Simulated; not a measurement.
**H_N in Li9S3N (Pm-3m), charge −1**

One charge state (−1) of a hydrogen on a lattice site in Li9S3N (Pm-3m), run in a cell of 104 host atoms with 1 N taken out and 1 H put in.

Method: plane-wave PAW DFT, PBEsol; relaxation and single points of a defect supercell at fixed charge in a uniform background.

### 1. Starting point

The cell holds 104 atoms: 72 Li, 24 S, 7 N and 1 H. Its edges and angles: a = 10.909 Å, b = 10.909 Å, c = 10.909 Å, α = 90.0°, β = 90.0°, γ = 90.0°. It derives from Li9S3N (space group Pm-3m). Nearest the centre at fractional (0.500, 0.500, 0.500): H104 at 0.00 Å, Li3 at 2.05 Å, Li27 at 2.05 Å, Li19 at 2.05 Å, Li60 at 2.05 Å, Li93 at 2.05 Å, Li69 at 2.05 Å, Li44 at 2.05 Å. The cell carries charge −1.

Known beforehand: the electronic dielectric constant, 4.54, and the static one, 11.18, from a response run on this crystal (DFPT, PBEsol) at that run's own cell.

The cell's shortest repeat is 10.9 Å.

The total moment is held at 1 μB.

### 2. Relaxation, PBEsol

Each atom starts 0.05 Å or so off its site in a random direction: a symmetric start keeps its symmetry, and would miss off-centre moves and Jahn–Teller distortions. Forces are taken at the zone centre alone. The cell holds 1 electron more than the neutral one, with a uniform background that keeps it neutral on the whole. The electron count is odd, so at least one spin is unpaired; this run locks the moment at 1 μB.

The input, qm1_M1.relax_smeared/input.yaml:

```yaml
crystal:
  lattice:
    - [10.90945604, 0.0, 0.0]
    - [0.0, 10.90945604, 0.0]
    - [0.0, 0.0, 10.90945604]
  atoms:
    - { symbol: Li, position: [0.39151863, 0.10848137, 0.39151863] }
    - { symbol: Li, position: [0.10848137, 0.10848137, 0.10848137] }
    - { symbol: Li, position: [0.39151863, 0.39151863, 0.39151863] }
    - { symbol: Li, position: [0.10848137, 0.39151863, 0.10848137] }
    - { symbol: Li, position: [0.39151863, 0.10848137, 0.10848137] }
    - { symbol: Li, position: [0.39151863, 0.39151863, 0.10848137] }
    - { symbol: Li, position: [0.25, 0.25, 0.25] }
    - { symbol: Li, position: [0.10848137, 0.39151863, 0.39151863] }
    - { symbol: Li, position: [0.10848137, 0.10848137, 0.39151863] }
    - { symbol: S, position: [0.25, 0.25, 0.0] }
    - { symbol: S, position: [0.0, 0.25, 0.25] }
    - { symbol: S, position: [0.25, 0.0, 0.25] }
    - { symbol: "N", position: [0.0, 0.0, 0.0] }
    - { symbol: Li, position: [0.39151863, 0.10848137, 0.89151863] }
    - { symbol: Li, position: [0.10848137, 0.10848137, 0.60848137] }
    - { symbol: Li, position: [0.39151863, 0.39151863, 0.89151863] }
    - { symbol: Li, position: [0.10848137, 0.39151863, 0.60848137] }
    - { symbol: Li, position: [0.39151863, 0.10848137, 0.60848137] }
    - { symbol: Li, position: [0.39151863, 0.39151863, 0.60848137] }
    - { symbol: Li, position: [0.25, 0.25, 0.75] }
    - { symbol: Li, position: [0.10848137, 0.39151863, 0.89151863] }
    - { symbol: Li, position: [0.10848137, 0.10848137, 0.89151863] }
    - { symbol: S, position: [0.25, 0.25, 0.5] }
    - { symbol: S, position: [0.0, 0.25, 0.75] }
    - { symbol: S, position: [0.25, 0.0, 0.75] }
    - { symbol: "N", position: [0.0, 0.0, 0.5] }
    - { symbol: Li, position: [0.39151863, 0.60848137, 0.39151863] }
    - { symbol: Li, position: [0.10848137, 0.60848137, 0.10848137] }
    - { symbol: Li, position: [0.39151863, 0.89151863, 0.39151863] }
    - { symbol: Li, position: [0.10848137, 0.89151863, 0.10848137] }
    - { symbol: Li, position: [0.39151863, 0.60848137, 0.10848137] }
    - { symbol: Li, position: [0.39151863, 0.89151863, 0.10848137] }
    - { symbol: Li, position: [0.25, 0.75, 0.25] }
    - { symbol: Li, position: [0.10848137, 0.89151863, 0.39151863] }
    - { symbol: Li, position: [0.10848137, 0.60848137, 0.39151863] }
    - { symbol: S, position: [0.25, 0.75, 0.0] }
    - { symbol: S, position: [0.0, 0.75, 0.25] }
    - { symbol: S, position: [0.25, 0.5, 0.25] }
    - { symbol: "N", position: [0.0, 0.5, 0.0] }
    - { symbol: Li, position: [0.39151863, 0.60848137, 0.89151863] }
    - { symbol: Li, position: [0.10848137, 0.60848137, 0.60848137] }
    - { symbol: Li, position: [0.39151863, 0.89151863, 0.89151863] }
    - { symbol: Li, position: [0.10848137, 0.89151863, 0.60848137] }
    - { symbol: Li, position: [0.39151863, 0.60848137, 0.60848137] }
    - { symbol: Li, position: [0.39151863, 0.89151863, 0.60848137] }
    - { symbol: Li, position: [0.25, 0.75, 0.75] }
    - { symbol: Li, position: [0.10848137, 0.89151863, 0.89151863] }
    - { symbol: Li, position: [0.10848137, 0.60848137, 0.89151863] }
    - { symbol: S, position: [0.25, 0.75, 0.5] }
    - { symbol: S, position: [0.0, 0.75, 0.75] }
    - { symbol: S, position: [0.25, 0.5, 0.75] }
    - { symbol: "N", position: [0.0, 0.5, 0.5] }
    - { symbol: Li, position: [0.89151863, 0.10848137, 0.39151863] }
    - { symbol: Li, position: [0.60848137, 0.10848137, 0.10848137] }
    - { symbol: Li, position: [0.89151863, 0.39151863, 0.39151863] }
    - { symbol: Li, position: [0.60848137, 0.39151863, 0.10848137] }
    - { symbol: Li, position: [0.89151863, 0.10848137, 0.10848137] }
    - { symbol: Li, position: [0.89151863, 0.39151863, 0.10848137] }
    - { symbol: Li, position: [0.75, 0.25, 0.25] }
    - { symbol: Li, position: [0.60848137, 0.39151863, 0.39151863] }
    - { symbol: Li, position: [0.60848137, 0.10848137, 0.39151863] }
    - { symbol: S, position: [0.75, 0.25, 0.0] }
    - { symbol: S, position: [0.5, 0.25, 0.25] }
    - { symbol: S, position: [0.75, 0.0, 0.25] }
    - { symbol: "N", position: [0.5, 0.0, 0.0] }
    - { symbol: Li, position: [0.89151863, 0.10848137, 0.89151863] }
    - { symbol: Li, position: [0.60848137, 0.10848137, 0.60848137] }
    - { symbol: Li, position: [0.89151863, 0.39151863, 0.89151863] }
    - { symbol: Li, position: [0.60848137, 0.39151863, 0.60848137] }
    - { symbol: Li, position: [0.89151863, 0.10848137, 0.60848137] }
    - { symbol: Li, position: [0.89151863, 0.39151863, 0.60848137] }
    - { symbol: Li, position: [0.75, 0.25, 0.75] }
    - { symbol: Li, position: [0.60848137, 0.39151863, 0.89151863] }
    - { symbol: Li, position: [0.60848137, 0.10848137, 0.89151863] }
    - { symbol: S, position: [0.75, 0.25, 0.5] }
    - { symbol: S, position: [0.5, 0.25, 0.75] }
    - { symbol: S, position: [0.75, 0.0, 0.75] }
    - { symbol: "N", position: [0.5, 0.0, 0.5] }
    - { symbol: Li, position: [0.89151863, 0.60848137, 0.39151863] }
    - { symbol: Li, position: [0.60848137, 0.60848137, 0.10848137] }
    - { symbol: Li, position: [0.89151863, 0.89151863, 0.39151863] }
    - { symbol: Li, position: [0.60848137, 0.89151863, 0.10848137] }
    - { symbol: Li, position: [0.89151863, 0.60848137, 0.10848137] }
    - { symbol: Li, position: [0.89151863, 0.89151863, 0.10848137] }
    - { symbol: Li, position: [0.75, 0.75, 0.25] }
    - { symbol: Li, position: [0.60848137, 0.89151863, 0.39151863] }
    - { symbol: Li, position: [0.60848137, 0.60848137, 0.39151863] }
    - { symbol: S, position: [0.75, 0.75, 0.0] }
    - { symbol: S, position: [0.5, 0.75, 0.25] }
    - { symbol: S, position: [0.75, 0.5, 0.25] }
    - { symbol: "N", position: [0.5, 0.5, 0.0] }
    - { symbol: Li, position: [0.89151863, 0.60848137, 0.89151863] }
    - { symbol: Li, position: [0.60848137, 0.60848137, 0.60848137] }
    - { symbol: Li, position: [0.89151863, 0.89151863, 0.89151863] }
    - { symbol: Li, position: [0.60848137, 0.89151863, 0.60848137] }
    - { symbol: Li, position: [0.89151863, 0.60848137, 0.60848137] }
    - { symbol: Li, position: [0.89151863, 0.89151863, 0.60848137] }
    - { symbol: Li, position: [0.75, 0.75, 0.75] }
    - { symbol: Li, position: [0.60848137, 0.89151863, 0.89151863] }
    - { symbol: Li, position: [0.60848137, 0.60848137, 0.89151863] }
    - { symbol: S, position: [0.75, 0.75, 0.5] }
    - { symbol: S, position: [0.5, 0.75, 0.75] }
    - { symbol: S, position: [0.75, 0.5, 0.75] }
    - { symbol: H, position: [0.5, 0.5, 0.5] }
  host:
    repeats: [2, 2, 2]
    atoms:
      - { symbol: Li, position: [0.78303726, 0.21696274, 0.78303726] }
      - { symbol: Li, position: [0.21696274, 0.21696274, 0.21696274] }
      # ... 11 more atoms of the perfect host
total_charge: -1
basis:
  ecutwfc: 420
  xc_grid: 2
hamiltonian:
  xc: pbesol
kpoints:
  mp_grid: { grid: [1, 1, 1] }
magnetization:
  spin_polarized: true
  initial_magnetization: 1
  spin_locking: { lock_magnetization: hard }
scf:
  occupations: { method: fermi_dirac, width: 0.01 }
  max_iter: 60
output:
  forces: true
  charged_corrections:
    epsilon: 4.54
    static_epsilon: 11.18
    defect_position: [0.5, 0.5, 0.5]
relax:
  f_tol: 0.01
  max_steps: 80
  random_displacement: { amplitude: 0.05, seed: 700 }
checkpoint:
  write: "../qm1_M1.relax_smeared.run"
  compress: false
  write_wavefunctions: true
  write_every: 100000
```

Run with:

```bash
$ dft run input.yaml --threads 4 --pin off --max-ram 7536MiB --backend cpu --events-out ev --progress --plain --runs-dir out
```

Numbers of over 12 decimals in the logs are rounded to 6 here.

The program printed:

```text
[... repeated set-up lines and file paths are left out, and long positions are rounded to six places ...]
Engine: dft, aarch64-unknown-linux-gnu
Pseudopotentials: kind: paw
Pseudopotential: Li, paw, valence charge 3, recommended cutoff 420 eV (normal), Li.paw
Pseudopotential: S, paw, valence charge 6, recommended cutoff 420 eV (normal), S.paw
Pseudopotential: N, paw, valence charge 5, recommended cutoff 420 eV (normal), N.paw
Pseudopotential: H, paw, valence charge 1, recommended cutoff 420 eV (normal), H.paw
Functional definition: PBEsol
  exchange = pbesol_x
  correlation = pbesol_c
Crystal: 104 atoms, lattice volume = 1298.402 Å³
Basis set: ecut = 420 eV, 25413 PW (Γ), exchange–correlation on 150×150×150 points (8 copies of the dense FFT grid, shifted against one another)
Bands: 303, of which v1, the nominal top of the filled ones, is band 199 counted from 1 (198 counted from 0)
Symmetry: 1 space group operations
k-points: 1
Non-local potential: Li, projectors of the file, l = 0: 3, l = 1: 2, l = 2: 1
Non-local potential: S, projectors of the file, l = 0: 2, l = 1: 2, l = 2: 2
Non-local potential: N, projectors of the file, l = 0: 2, l = 1: 2, l = 2: 1
Non-local potential: H, projectors of the file, l = 0: 2, l = 1: 1
PAW form: soft (Blöchl's): semilocal exchange-correlation on the pseudo side does not see the compensation charge
PAW frozen core: S, regenerated for the run's functional, and the local potential with it (the file was generated under x = pbe(κ = 0.804, μ = 0.219515), c = pbe(β = 0.066725))
PAW frozen core: N, regenerated for the run's functional, and the local potential with it (the file was generated under x = pbe(κ = 0.804, μ = 0.219515), c = pbe(β = 0.066725))
PAW one-centre angular grid: Li, 110 points (default); XC on 64 Gauss nodes
PAW one-centre angular grid: S, 110 points (default); XC on 64 Gauss nodes
PAW one-centre angular grid: N, 110 points (default); XC on 64 Gauss nodes
PAW one-centre angular grid: H, 110 points (default); XC on 64 Gauss nodes
Initial density: superposition of atomic densities (chi_scale 0.1, normalization cell, long waves kept (reshape's long-wave potential 0.31 eV rms))
Starting moments: Σ|m| = 1 μB on 104 of 104 sites
Initial wavefunctions: pseudopotential atomic-orbital guess
Functional: x = pbesol(κ = 0.804, μ = 0.123457), c = pbesol(β = 0.046)
SCF iter   1: F=—  HF=-38631.169451 eV  |F-HF|=—  |Δ(HF+E_count)|=         —  Δρ=2.00e-2 (↑1.96e-2 ↓2.00e-2)  dr2=5.26e1  dr2_m=3.99e-2  M=1.000 μB ∫|m|=1.004 μB  β_m=0.30  ethr=3.10e-3  ⟨swp⟩=6.0  Hψ=2652  notcnv=0  defer=178
preconditioner: auto → Resta (q_TF=auto, 2.239 Å⁻¹)  ε∞=3.5  [insulator: Δε(μ)=0.028 eV  Ē_g=10.463 eV  σ=0.010 eV  W_gap=0.61  n_scr=250 (ndim 8)  ℏωp=16.4 eV  f_vac=0.000  D(μ)=46.33/eV (n_scr^D=364)  ε∞_Penn≈3.5]
spin=Collinear: Resta preconditioning applied to the charge; magnetization (m = ρ↑ − ρ↓) channel mixes plain (no charge-response kernel on spin).
SCF iter   2: F=—  HF=-38621.358394 eV  |F-HF|=—  |Δ(HF+E_count)|=    9.81e0  Δρ=1.18e-2 (↑1.09e-2 ↓1.18e-2)  dr2=1.42e1  dr2_m=1.00e-2  M=1.000 μB ∫|m|=1.008 μB  β_m=0.39  ethr=3.10e-3  ⟨swp⟩=2.0  Hψ=968  notcnv=0  defer=192
SCF iter   3: F=—  HF=-38619.044395 eV  |F-HF|=—  |Δ(HF+E_count)|=    2.31e0  Δρ=7.94e-3 (↑7.55e-3 ↓7.94e-3)  dr2=7.13e0  dr2_m=3.36e-3  M=1.000 μB ∫|m|=1.041 μB  β_m=0.70  ethr=3.10e-3  ⟨swp⟩=2.0  Hψ=498  notcnv=0  defer=192
SCF iter   4: F=—  HF=-38617.133171 eV  |F-HF|=—  |Δ(HF+E_count)|=    1.91e0  Δρ=2.00e-3 (↑2.00e-3 ↓1.91e-3)  dr2=1.15e0  dr2_m=2.30e-3  M=1.000 μB ∫|m|=1.205 μB  β_m=0.79  ethr=1.79e-3  ⟨swp⟩=2.5  Hψ=723  notcnv=0  defer=189
SCF iter   5: F=—  HF=-38617.049544 eV  |F-HF|=—  |Δ(HF+E_count)|=   8.36e-2  Δρ=2.96e-3 (↑2.96e-3 ↓1.44e-3)  dr2=5.03e-1  dr2_m=2.90e-2  M=1.000 μB ∫|m|=1.974 μB  β_m=0.86  ethr=2.88e-4  ⟨swp⟩=2.5  Hψ=643  notcnv=0  defer=189
SCF iter   6: F=—  HF=-38617.117237 eV  |F-HF|=—  |Δ(HF+E_count)|=   6.77e-2  Δρ=2.59e-3 (↑2.59e-3 ↓7.24e-4)  dr2=7.04e-1  dr2_m=1.85e-2  M=1.000 μB ∫|m|=2.329 μB  β_m=0.93  ethr=1.27e-4  ⟨swp⟩=3.5  Hψ=925  notcnv=0  defer=186
SCF iter   7: F=—  HF=-38617.122017 eV  |F-HF|=—  |Δ(HF+E_count)|=   4.78e-3  Δρ=1.40e-3 (↑1.40e-3 ↓6.76e-4)  dr2=3.24e-1  dr2_m=4.07e-3  M=1.000 μB ∫|m|=2.479 μB  β_m=0.96  ethr=1.27e-4  ⟨swp⟩=3.0  Hψ=652  notcnv=0  defer=186
SCF iter   8: F=—  HF=-38617.103588 eV  |F-HF|=—  |Δ(HF+E_count)|=   1.84e-2  Δρ=1.74e-3 (↑1.74e-3 ↓4.73e-4)  dr2=1.38e-1  dr2_m=8.91e-3  M=1.000 μB ∫|m|=2.518 μB  β_m=0.74  ethr=8.15e-5  ⟨swp⟩=2.0  Hψ=906  notcnv=0  defer=192
SCF iter   9: F=—  HF=-38617.104714 eV  |F-HF|=—  |Δ(HF+E_count)|=   1.13e-3  Δρ=1.16e-3 (↑1.16e-3 ↓3.54e-4)  dr2=6.13e-2  dr2_m=3.99e-3  M=1.000 μB ∫|m|=2.523 μB  β_m=0.45  ethr=3.49e-5  ⟨swp⟩=2.5  Hψ=619  notcnv=0  defer=192
SCF iter  10: F=—  HF=-38617.114922 eV  |F-HF|=—  |Δ(HF+E_count)|=   1.02e-2  Δρ=8.15e-4 (↑8.15e-4 ↓2.96e-4)  dr2=2.71e-2  dr2_m=1.96e-3  M=1.000 μB ∫|m|=2.568 μB  β_m=0.64  ethr=1.55e-5  ⟨swp⟩=3.0  Hψ=628  notcnv=0  defer=192
SCF iter  11: F=—  HF=-38617.123392 eV  |F-HF|=—  |Δ(HF+E_count)|=   8.47e-3  Δρ=4.40e-4 (↑4.40e-4 ↓3.38e-4)  dr2=1.93e-2  dr2_m=5.04e-4  M=1.000 μB ∫|m|=2.662 μB  β_m=0.60  ethr=6.82e-6  ⟨swp⟩=3.5  Hψ=933  notcnv=0  defer=192
[...]
relax step  14: F+E_penalty+E_count = -38619.82529158 eV  Δ(F+E_penalty+E_count) = +4.623e-2 eV  max|allowed force component| = 2.198e-1 eV/Å  Δτ_max = 0.1975 Å  (5 SCF iters, dr2 threshold 5.71e-5 eV, rejected (line search))
relax step  15: F+E_penalty+E_count = -38619.89180441 eV  Δ(F+E_penalty+E_count) = -2.028e-2 eV  max|allowed force component| = 1.377e-1 eV/Å  Δτ_max = 0.0757 Å  (8 SCF iters, accepted)
relax step  16: F+E_penalty+E_count = -38619.89799321 eV  Δ(F+E_penalty+E_count) = -6.189e-3 eV  max|allowed force component| = 5.577e-2 eV/Å  Δτ_max = 0.0973 Å  (5 SCF iters, dr2 threshold 5.07e-6 eV, accepted)
relax step  17: F+E_penalty+E_count = -38619.89733707 eV  Δ(F+E_penalty+E_count) = +6.561e-4 eV  max|allowed force component| = 5.532e-2 eV/Å  Δτ_max = 0.0465 Å  (6 SCF iters, dr2 threshold 5.10e-7 eV, rejected (line search))
relax step  18: F+E_penalty+E_count = -38619.90064755 eV  Δ(F+E_penalty+E_count) = -2.654e-3 eV  max|allowed force component| = 1.935e-2 eV/Å  Δτ_max = 0.0222 Å  (7 SCF iters, accepted)
[...]
relax step  19: F+E_penalty+E_count = -38619.90100601 eV  Δ(F+E_penalty+E_count) = -3.585e-4 eV  max|allowed force component| = 5.075e-3 eV/Å  Δτ_max = 0.0184 Å  (6 SCF iters, accepted)
NSCF: frozen V_eff on 1 k-points
the band table was solved once a step of the walk had ended and its energy, with any forces and stress, was formed, with the checks that follow a solve (2391 applications of the Hamiltonian). They found nothing against the state; [...]
SCF converged after 6 iterations
Stability checked in part: among states of this total moment the steps that led to this state did not find it unstable. No probe was made; neither looks for a lower state of another moment (fixed_total_moment; see scf.lower_state_search)
Magnetization: 1.0000 μB (199.0000 up, 198.0000 down)
Absolute magnetization: 1.3406 μB (∫|ρ↑−ρ↓|, with the PAW one-centre terms)
Spin contamination: 0.0040 ħ² per cell (⟨S²⟩ above its minimum at these occupations)
Per-site moments (μB) at R_I (Å): [(0.00228967, 0.840175), (0.00235351, 0.835087), (0.00172837, 0.986072), [... 101 left out ...]
Free energy (F): -38619.901006 eV
Harris-Foulkes:  -38619.901006 eV  (|F-HF|=9.08e-9)
Internal energy: -38619.901006 eV  (E = F + TS)
E sigma→0 (E₀):  -38619.901006 eV
Entropy (-TS):   -0.000000 eV (-0.000 meV/atom)
Fermi energy:    6.004554 (↑ 6.061068, ↓ 5.492570) eV
--- Per-component energies (eV) ---
  E_band       = -5961.418267
  E_kinetic    = 5155.641249
  E_local      = -12739.078420  (includes V_loc(G=0)·N_el)
  E_nonlocal   = -1377.439260
  E_hartree    = 3905.350705
  E_xc         = -3559.699455
  E_vxc        = -3716.116033  (∫ρ·V_xc dr)
  E_paw        = -16289.962507  (= ΣΔE_a)
  E_vpaw       = -1095.126269  (= ΣTr[D̂ρ^β])
  E_aug_tail   = 0.000873  (compensation charges beyond the density's cutoff)
  E_ewald      = -13716.397667
  E_core_change = 1.683475  (= ΣΔE_core)
  E_smearing   = -0.000000  (= −TS)
  E_closure    = -0.000000  (closes the sum)
  E_deformation_potential = -13.982947  (in the stress; not in F)
  Σ components = -38619.901006   (vs F -38619.901006, Δ=0.00e0)
--- Forces (eV/Å), atoms counted from 1 ---
  atom   1  Li     0.00020766    -0.00029764    -0.00005813
  atom   2  Li    -0.00010430     0.00002718     0.00031308
  atom   3  Li    -0.00004168     0.00034338     0.00017499
  [... 15 atoms left out ...]
  atom  19  Li    -0.00149833    -0.00146966    -0.00039128
  [... 7 atoms left out ...]
  atom  27  Li     0.00029579    -0.00002326     0.00005417
  [... 16 atoms left out ...]
  atom  44  Li    -0.00113598     0.00099640    -0.00043283
  [... 6 atoms left out ...]
  atom  51  S      0.00018211     0.00004649     0.00054806
  [... 8 atoms left out ...]
  atom  60  Li    -0.00014011     0.00024887     0.00012754
  [... 8 atoms left out ...]
  atom  69  Li     0.00141612    -0.00134786     0.00026678
  [... 17 atoms left out ...]
  atom  87  Li    -0.00048415     0.00020330     0.00009759
  [... 5 atoms left out ...]
  atom  93  Li     0.00145649     0.00136810    -0.00068717
  [... 10 atoms left out ...]
  atom 104  H     -0.00007758     0.00016453     0.00114437
  max |Σ_I F_I| component: 6.99e-6 eV/Å
--- Charged-cell corrections in eV (Makov–Payne, q = -1.000 e, ε = 11.180) ---
  F (periodic)     = -38619.901006  (uncorrected; the corrections below are reported, never added to it)
  E_corr1          = +0.167487  (monopole, q²α_M/2εL)
  F Makov-Payne    = -38619.733519  (F + E_corr1; no measured alignment; for a localised charge, not one spread in a band: unchecked)
  no potential alignment in this run, which stands beside a crystal: run the host's input off dft write-host-input, and read the two finished runs by dft place-levels (neither reads a slab, a wire or a sheet, whose cell leaves a vacuum)
--- Band table (eV) ---
  k-point 0 ↑: bands = ["-41.7318", "-41.7317", "-41.7317", "-41.7317", [... 295 left out ...] "11.2272", "11.2691", "11.2925", "11.2925"]
  k-point 0 ↓: bands = ["-41.7319", "-41.7319", "-41.7318", "-41.7318", [... 295 left out ...] "11.2482", "11.2943", "11.3034", "11.3034"]
--- Relaxed structure (19 steps of the walk, 17 accepted, 0 SCFs on fresh bases) ---
  F+E_penalty+E_count = -38619.90100601 eV   max|allowed force component| = 5.075e-3 eV/Å
  atoms:
    - { symbol: Li, position: [0.391486, 0.108758, 0.390340] }
    - { symbol: Li, position: [0.108088, 0.107790, 0.104298] }
    - { symbol: Li, position: [0.380277, 0.379932, 0.380396] }
    [... 15 atoms left out ...]
    - { symbol: Li, position: [0.389514, 0.389234, 0.626616] }
    [... 7 atoms left out ...]
    - { symbol: Li, position: [0.380255, 0.620244, 0.380419] }
    [... 16 atoms left out ...]
    - { symbol: Li, position: [0.389498, 0.611039, 0.626655] }
    [... 6 atoms left out ...]
    - { symbol: S, position: [0.240169, 0.500113, 0.750135] }
    [... 8 atoms left out ...]
    - { symbol: Li, position: [0.620571, 0.379941, 0.380380] }
    [... 8 atoms left out ...]
    - { symbol: Li, position: [0.611303, 0.389220, 0.626575] }
    [... 17 atoms left out ...]
    - { symbol: Li, position: [0.620585, 0.620238, 0.380412] }
    [... 5 atoms left out ...]
    - { symbol: Li, position: [0.611307, 0.611012, 0.626648] }
    [... 10 atoms left out ...]
    - { symbol: H, position: [0.500411, 0.500112, 0.698634] }
```

Run time: 6.5 min. Hardware: 4 threads of Arm Neoverse V1, shared host; peak memory 2.4 GiB.

Step by step:

| step | energy less that of the first step (eV) | largest force component (eV/Å) |
| --- | --- | --- |
| 1 | 0.0000 | 0.8732 |
| 2 | -1.2774 | 0.3209 |
| 3 | -1.5916 | 0.3722 |
| 4 | -1.7582 | 0.5130 |
| 5 | -1.8945 | 0.4466 |
| 6 | -2.0064 | 0.4000 |
| 7 | -2.1230 | 0.5163 |
| 8 | -2.2593 | 0.5827 |
| 9 | -2.3895 | 0.5430 |
| 10 | -2.4998 | 0.4347 |
| 11 | -2.5801 | 0.2590 |
| 12 | -2.6378 | 0.2324 |
| 13 | -2.7444 | 0.2664 |
| 14 | -2.6982 | 0.2198 |
| 15 | -2.7647 | 0.1377 |
| 16 | -2.7709 | 0.0558 |
| 17 | -2.7703 | 0.0553 |
| 18 | -2.7736 | 0.0193 |
| 19 | -2.7739 | 0.0051 |

Relaxation steps 14, 17 were tried and not accepted.

The atoms that moved most (Å, from the sites as typed, ahead of the random displacement, the mean shift of all atoms taken out):

| atom | dx | dy | dz | length |
| --- | --- | --- | --- | --- |
| H104 | 0.000 | 0.000 | 2.167 | 2.167 |
| Li60 | 0.127 | -0.127 | -0.121 | 0.217 |
| Li3 | -0.127 | -0.128 | -0.121 | 0.217 |
| Li87 | 0.128 | 0.127 | -0.121 | 0.217 |
| Li27 | -0.127 | 0.127 | -0.121 | 0.217 |
| Li44 | -0.027 | 0.027 | 0.199 | 0.202 |
| Li93 | 0.026 | 0.026 | 0.199 | 0.202 |
| Li19 | -0.026 | -0.026 | 0.198 | 0.202 |

The largest force component ends at 0.0051 eV/Å, within the tolerance of 0.01 eV/Å. The energy fell by 2.77 eV, counted from the randomly displaced start.

Neighbours of H104 at the end:

| atom | distance (Å) |
| --- | --- |
| Li93 | 1.883 |
| Li19 | 1.883 |
| Li69 | 1.883 |
| Li44 | 1.883 |
| Li73 | 2.610 |
| Li16 | 2.610 |
| Li100 | 2.610 |
| Li40 | 2.611 |

(Part 1 of 2 ends here.)

[Logs are printed without paths, hosts, clocks, repeated set-up lines and the standing remarks that a program may print on its own settings, such as how far it seeks lower states.]

[Hosts, paths, dates, database ids (printed as entryN), source tags and the programs' standing remarks are cut or masked in the printed files.]

[A defect's name tells the site on which it was built; relaxed atoms can leave that site.]

[For some hosts the program warned that the k-mesh of the response run may be too coarse for force constants and the static dielectric constant; such warnings are not shown here.]
